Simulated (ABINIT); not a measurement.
# GaP (F-43m): G0W0 in ABINIT against the exchange cutoff

How does the gap of GaP (F-43m) converge in the exchange cutoff?

Method: PBE and many-body steps on it, plane waves, in ABINIT 10.8.3.

## Step 1: The starting structure

Symmetry: F-43m, No. 216, cubic system. The conventional cell has a = 5.450 Å, b = 5.450 Å, c = 5.450 Å, α = 90.00°, β = 90.00°, γ = 90.00°. Nearest to Ga lie 4 P at 2.36 Å. Nearest to P lie 4 Ga at 2.36 Å. Farther neighbours are not listed.

The cell and positions come from the Crystallography Open Database and are kept as given unless a step says otherwise.

## Step 2: Screening, 4×4×4 mesh, 74 bands, screening to 163.3 eV

This step: ABINIT 10.8.3; RPA screening on PBE, plane waves, norm-conserving pseudopotentials.

The RPA dielectric matrix is built and inverted for each q.

Contents of run.abi:

```
acell 3*1.0 Angstrom
rprim 
  0.000000000000 2.725250000000 2.725250000000
  2.725250000000 0.000000000000 2.725250000000
  2.725250000000 2.725250000000 0.000000000000
ntypat 2
znucl 31 15
natom 2
typat 1 2
xred 
  0.000000000000 0.000000000000 0.000000000000
  0.250000000000 0.250000000000 0.250000000000
pp_dirpath "pseudos"
pseudos "Ga.upf, P.upf"
ecut 36
ngkpt 4 4 4
nshiftk 1
shiftk 0 0 0
kptopt 1
chksymbreak 0
istwfk *1
occopt 1
irdwfk 1
optdriver 3
nband 74
ecuteps 6
inclvkb 2
awtr 1
symchi 1
indata_prefix "in"
outdata_prefix "out"
tmpdata_prefix "tmp"
```

On the command line:

```console
$ OMP_NUM_THREADS=1 mpirun -n 8 abinit run.abi > log
```

What it wrote:

```text
.Version 10.8.3 of ABINIT. v10.8.2 released Aug 2026.

 Symmetries : space group F-4 3 m (#216); Bravais cF (face-center cubic)
[... echo of the input left out ...]
== DATASET  1 ==================================================================
-   mpi_nproc: 8, omp_nthreads: 1 (-1 if OMP is not activated)

--- !DatasetInfo
iteration_state: {dtset: 1, }
dimensions: {natom: 2, nkpt: 8, mband: 74, nsppol: 1, nspinor: 1, nspden: 1, mpw: 2832, }
cutoff_energies: {ecut:  36.0, pawecutdg:  -1.0, }
electrons: {nelect:   1.80000000E+01, charge:   0.00000000E+00, occopt:   1.00000000E+00, tsmear:   1.00000000E-02, }

 SCREENING: Calculation of the susceptibility and dielectric matrices

 Based on a program developped by R.W. Godby, V. Olevano, G. Onida, and L. Reining.
 Incorporated in ABINIT by V. Olevano, G.-M. Rignanese, and M. Torrent.
.Using double precision arithmetic ; gwpc =  8

[... cell and pseudopotentials left out ...]
--------------------------------------------------------------------------------

 ==== K-mesh for the wavefunctions ====
 Number of points in the irreducible wedge :     8
[... list of points left out ...]
 Together with 24 symmetry operations and time-reversal symmetry
 yields    64 points in the full Brillouin Zone.

 ==== Q-mesh for the screening function ====
 Number of points in the irreducible wedge :     8
[... list of points left out ...]
 Together with 24 symmetry operations and time-reversal symmetry
 yields    64 points in the full Brillouin Zone.

 setmesh: FFT mesh size selected  =    27x   27x   27
          total number of points  =        19683

 vcoul_init : cutoff-mode = AUXILIARY_FUNCTION
 q-points for optical limit:   1
     1)      0.000010    0.000020    0.000030

- screening: taking advantage of time-reversal symmetry
- Maximum band index for partially occupied states nbvw = 9
- Remaining bands to be divided among processors   nbcw = 65
- Number of bands treated by each node ~8

 Number of electrons calculated from density =   18.0000; Expected =   18.0000
 average of density, n =  0.065891
 r_s =    1.5359
 omega_plasma =   24.7610 [eV]

 calculating chi0 at frequencies [eV] :
  1    0.000000E+00    0.000000E+00
  2    0.000000E+00    2.476105E+01

--------------------------------------------------------------------------------
  q-point number  1        q = ( 0.000000, 0.000000, 0.000000) [r.l.u.]
--------------------------------------------------------------------------------
[... chi0 elements left out ...]
 For q-point:  0.000010 0.000020 0.000030
  dielectric constant =  18.0537
  dielectric constant without local fields =  19.6074

  Average fulfillment of the sum rule on Im[epsilon] for q-point    1 :     55.80  [%]
[... wings left out ...]
  q-point number  2        q = ( 0.250000, 0.000000, 0.000000) [r.l.u.]
--------------------------------------------------------------------------------
[... chi0 elements left out ...]
  Average fulfillment of the sum rule on Im[epsilon] for q-point    2 :     68.54  [%]

 [... 6 further q-points ...]
```

Elapsed: 7.7 s, on 8 MPI ranks of Intel Xeon Platinum 8488C (Sapphire Rapids), shared host; peak memory 1 GiB.

This step gave:

```yaml
eps_infinity_with_local_fields_on_this_mesh_along_the_program_s_q_direction: 18.05
the_same_without_local_fields: 19.61
plasma_frequency: 24.76 eV
plane_waves_in_the_screening_matrix: 181
```

Local fields lower ε∞ by 8 %. On a Γ-centred mesh this coarse the value itself is usually too large, while a short band sum pulls it down.

## Step 3: 3.6 Ha

This step: G0W0 on PBE, plane waves, norm-conserving pseudopotentials.

Changes to run.abi since step 2:

```diff
@@ -23,8 +23,17 @@
 irdwfk 1
-optdriver 3
+optdriver 4
 nband 74
+gwcalctyp 0
+ecutsigx 3.6
+symsigma 1
+nkptgw 2
+kptgw 
+  0.0000000000 0.0000000000 0.0000000000
+  0.5000000000 0.5000000000 0.0000000000
+bdgw 
+  7 13
+  8 11
 ecuteps 6
-inclvkb 2
-awtr 1
-symchi 1
+irdscr 1
+ppmodel 1
 indata_prefix "in"
```

What it wrote:

```text
.Version 10.8.3 of ABINIT. v10.8.2 released Aug 2026.

 Symmetries : space group F-4 3 m (#216); Bravais cF (face-center cubic)
[... echo of the input left out ...]
== DATASET  1 ==================================================================
-   mpi_nproc: 8, omp_nthreads: 1 (-1 if OMP is not activated)

--- !DatasetInfo
iteration_state: {dtset: 1, }
dimensions: {natom: 2, nkpt: 8, mband: 74, nsppol: 1, nspinor: 1, nspden: 1, mpw: 2832, }
cutoff_energies: {ecut:  36.0, pawecutdg:  -1.0, }
electrons: {nelect:   1.80000000E+01, charge:   0.00000000E+00, occopt:   1.00000000E+00, tsmear:   1.00000000E-02, }

 SIGMA: Calculation of the GW corrections

 Based on a program developped by R.W. Godby, V. Olevano, G. Onida, and L. Reining.
 Incorporated in ABINIT by V. Olevano, G.-M. Rignanese, and M. Torrent.
.Using double precision arithmetic ; gwpc =  8

[... cell and pseudopotentials left out ...]
--------------------------------------------------------------------------------

 ==== K-mesh for the wavefunctions ====
 Number of points in the irreducible wedge :     8
[... list of points left out ...]
 Together with 24 symmetry operations and time-reversal symmetry
 yields    64 points in the full Brillouin Zone.

 ==== Q-mesh for screening function ====
 Number of points in the irreducible wedge :     8
[... list of points left out ...]
 Together with 24 symmetry operations and time-reversal symmetry
 yields    64 points in the full Brillouin Zone.

 vcoul_init : cutoff-mode = AUXILIARY_FUNCTION
 q-points for optical limit:   1
     1)      0.000010    0.000020    0.000030
 setmesh: FFT mesh size selected  =    25x   25x   25
          total number of points  =        15625

 Number of electrons calculated from density =   18.0000; Expected =   18.0000
 average of density, n =  0.065891
 r_s =    1.5359
 omega_plasma =   24.7610 [eV]

 === KS Band Gaps ===
  >>>> For spin  1
   Minimum direct gap =   1.8169 [eV], located at k-point      :   0.0000  0.0000  0.0000
   Fundamental gap    =   1.6526 [eV], Top of valence bands at :   0.0000  0.0000  0.0000
                                       Bottom of conduction at :   0.5000  0.5000  0.0000
 SIGMA fundamental parameters:
 PLASMON POLE MODEL  1
 number of plane-waves for SigmaX                   89
 number of plane-waves for SigmaC and W             89
 number of plane-waves for wavefunctions          2741
 number of bands                                    74
 number of independent spin polarizations            1
 number of spinorial components                      1
 number of k-points in IBZ                           8
 number of q-points in IBZ                           8
 number of symmetry operations                      24
 number of k-points in BZ                           64
 number of q-points in BZ                           64
 number of frequencies for dSigma/dE                 9
 frequency step for dSigma/dE [eV]                0.25
 number of omega for Sigma on real axis              0
 max omega for Sigma on real axis  [eV]           0.00
 zcut for avoiding poles [eV]                     0.10

 EPSILON^-1 parameters (SCR file):
 dimension of the eps^-1 matrix on file            181
 dimension of the eps^-1 matrix used                89
 number of plane-waves for wavefunctions          2741
 number of bands                                    74
 number of q-points in IBZ                           8
 number of frequencies                               2
 number of real frequencies                          1
 number of imag frequencies                          1

 matrix elements of self-energy operator (all in [eV])

 Perturbative Calculation

--- !SelfEnergy_ee
iteration_state: {dtset: 1, }
kpoint     : [   0.000,    0.000,    0.000, ]
spin       : 1
KS_gap     :    1.817
QP_gap     :    2.589
Delta_QP_KS:    0.772
data: !SigmaeeData |
     Band     E0 <VxcDFT>   SigX SigC(E0)      Z dSigC/dE  Sig(E)    E-E0       E
        7   4.357 -12.838 -14.271   1.407   0.783  -0.277 -12.858  -0.020   4.337
        8   4.357 -12.838 -14.271   1.407   0.783  -0.277 -12.858  -0.020   4.337
        9   4.357 -12.838 -14.271   1.407   0.783  -0.277 -12.858  -0.020   4.337
       10   6.174 -12.306  -7.225  -4.127   0.788  -0.269 -11.554   0.752   6.926
       11   8.244 -10.862  -6.425  -4.033   0.793  -0.262 -10.542   0.321   8.565
       12   8.244 -10.862  -6.425  -4.033   0.793  -0.262 -10.542   0.321   8.565
       13   8.244 -10.862  -6.425  -4.033   0.793  -0.262 -10.542   0.321   8.565

--- !SelfEnergy_ee
iteration_state: {dtset: 1, }
kpoint     : [   0.500,    0.500,    0.000, ]
spin       : 1
KS_gap     :    4.335
QP_gap     :    5.176
Delta_QP_KS:    0.841
data: !SigmaeeData |
     Band     E0 <VxcDFT>   SigX SigC(E0)      Z dSigC/dE  Sig(E)    E-E0       E
        8   1.674 -11.507 -14.465   2.260   0.773  -0.294 -12.047  -0.539   1.135
        9   1.674 -11.507 -14.465   2.260   0.773  -0.294 -12.047  -0.539   1.135
       10   6.010  -9.355  -5.198  -3.783   0.807  -0.239  -9.053   0.302   6.311
       11   6.179 -10.511  -5.855  -3.871   0.800  -0.250  -9.882   0.628   6.808

== END DATASET(S) ==============================================================
================================================================================

 -outvars: echo values of variables after computation  --------
           etotal      0.0000000000E+00
            nband          74
             nkpt           8
          spgroup         216
 [... the other variables as echoed above ...]

 Calculation completed.
```

Run time: 2.7 s. Hardware: 8 MPI ranks; peak memory 0.11 GiB; 20 s of CPU time.

This step gave:

* G0W0 gap on the points computed: 1.974 eV
* starting gap on the mesh: 1.653 eV
* k of the valence top: 0, 0, 0
* k of the conduction bottom: 0.5, 0.5, 0
* Z at the valence top: 0.783
* Z at the conduction bottom: 0.807
* least direct G0W0 gap on the computed points: 2.589 eV

## Step 4: 7.2 Ha

Changes to run.abi since step 3:

```diff
@@ -26,3 +26,3 @@
 gwcalctyp 0
-ecutsigx 3.6
+ecutsigx 7.2
 symsigma 1
```

What it wrote:

```text
.Version 10.8.3 of ABINIT. v10.8.2 released Aug 2026.

 Symmetries : space group F-4 3 m (#216); Bravais cF (face-center cubic)
[... echo of the input left out ...]
== DATASET  1 ==================================================================
-   mpi_nproc: 8, omp_nthreads: 1 (-1 if OMP is not activated)

--- !DatasetInfo
iteration_state: {dtset: 1, }
dimensions: {natom: 2, nkpt: 8, mband: 74, nsppol: 1, nspinor: 1, nspden: 1, mpw: 2832, }
cutoff_energies: {ecut:  36.0, pawecutdg:  -1.0, }
electrons: {nelect:   1.80000000E+01, charge:   0.00000000E+00, occopt:   1.00000000E+00, tsmear:   1.00000000E-02, }

 SIGMA: Calculation of the GW corrections

 Based on a program developped by R.W. Godby, V. Olevano, G. Onida, and L. Reining.
 Incorporated in ABINIT by V. Olevano, G.-M. Rignanese, and M. Torrent.
.Using double precision arithmetic ; gwpc =  8

[... cell and pseudopotentials left out ...]
--------------------------------------------------------------------------------

 ==== K-mesh for the wavefunctions ====
 Number of points in the irreducible wedge :     8
[... list of points left out ...]
 Together with 24 symmetry operations and time-reversal symmetry
 yields    64 points in the full Brillouin Zone.

 ==== Q-mesh for screening function ====
 Number of points in the irreducible wedge :     8
[... list of points left out ...]
 Together with 24 symmetry operations and time-reversal symmetry
 yields    64 points in the full Brillouin Zone.

 vcoul_init : cutoff-mode = AUXILIARY_FUNCTION
 q-points for optical limit:   1
     1)      0.000010    0.000020    0.000030
 setmesh: FFT mesh size selected  =    30x   30x   30
          total number of points  =        27000

 Number of electrons calculated from density =   18.0000; Expected =   18.0000
[...]
number of omega for Sigma on real axis              0
 max omega for Sigma on real axis  [eV]           0.00
 zcut for avoiding poles [eV]                     0.10

 EPSILON^-1 parameters (SCR file):
 dimension of the eps^-1 matrix on file            181
 dimension of the eps^-1 matrix used               181
 number of plane-waves for wavefunctions          2741
 number of bands                                    74
 number of q-points in IBZ                           8
 number of frequencies                               2
 number of real frequencies                          1
 number of imag frequencies                          1

 matrix elements of self-energy operator (all in [eV])

 Perturbative Calculation

--- !SelfEnergy_ee
iteration_state: {dtset: 1, }
kpoint     : [   0.000,    0.000,    0.000, ]
spin       : 1
KS_gap     :    1.817
QP_gap     :    2.304
Delta_QP_KS:    0.488
data: !SigmaeeData |
     Band     E0 <VxcDFT>   SigX SigC(E0)      Z dSigC/dE  Sig(E)    E-E0       E
        7   4.357 -12.838 -14.475   1.335   0.781  -0.280 -13.074  -0.236   4.121
        8   4.357 -12.838 -14.475   1.335   0.781  -0.280 -13.074  -0.236   4.121
        9   4.357 -12.838 -14.475   1.335   0.781  -0.280 -13.074  -0.236   4.121
[...]
--- !SelfEnergy_ee
iteration_state: {dtset: 1, }
kpoint     : [   0.500,    0.500,    0.000, ]
spin       : 1
KS_gap     :    4.335
QP_gap     :    5.198
Delta_QP_KS:    0.863
data: !SigmaeeData |
     Band     E0 <VxcDFT>   SigX SigC(E0)      Z dSigC/dE  Sig(E)    E-E0       E
[...]
10   6.010  -9.355  -5.353  -3.784   0.807  -0.240  -9.179   0.176   6.186
       11   6.179 -10.511  -6.215  -3.876   0.799  -0.251 -10.175   0.335   6.515

== END DATASET(S) ==============================================================
================================================================================

 -outvars: echo values of variables after computation  --------
           etotal      0.0000000000E+00
            nband          74
             nkpt           8
          spgroup         216
 [... the other variables as echoed above ...]

 Calculation completed.
```

Elapsed: 4 s, on 8 MPI ranks; peak memory 0.96 GiB; 30 s of CPU time.

Numbers from this step:

| Quantity | Value |
| --- | --- |
| G0W0 gap on the points computed | 2.065 eV |
| starting gap on the mesh | 1.653 eV |
| k of the valence top | 0, 0, 0 |
| k of the conduction bottom | 0.5, 0.5, 0 |
| Z at the valence top | 0.781 |
| Z at the conduction bottom | 0.807 |
| least direct G0W0 gap on the computed points | 2.305 eV |

[end of part 1 of 2]

[Paths, hosts, dates, memory and timing lines, banners, echoed tables and standing remarks are left out of the program output.]

[Logs are printed without paths, hosts, clocks, repeated set-up lines and the standing remarks that a program may print on its own settings, such as how far it seeks lower states.]

[Runs of the session that timed out or met a known fault of the program may be left out.]

[Hosts, paths, dates, database ids (printed as entryN), source tags and the programs' standing remarks are cut or masked in the printed files.]

[G0W0 gaps are taken among the corrected bands and points alone; a level outside them can change the order at an edge.]

[Where the unnamed code stands beside ABINIT at settings called matched, ABINIT's density can come from a denser mesh and the files from another edition; pairs whose starting gaps differed by over 0.03 eV were left out, so agreement reads better than it is.]
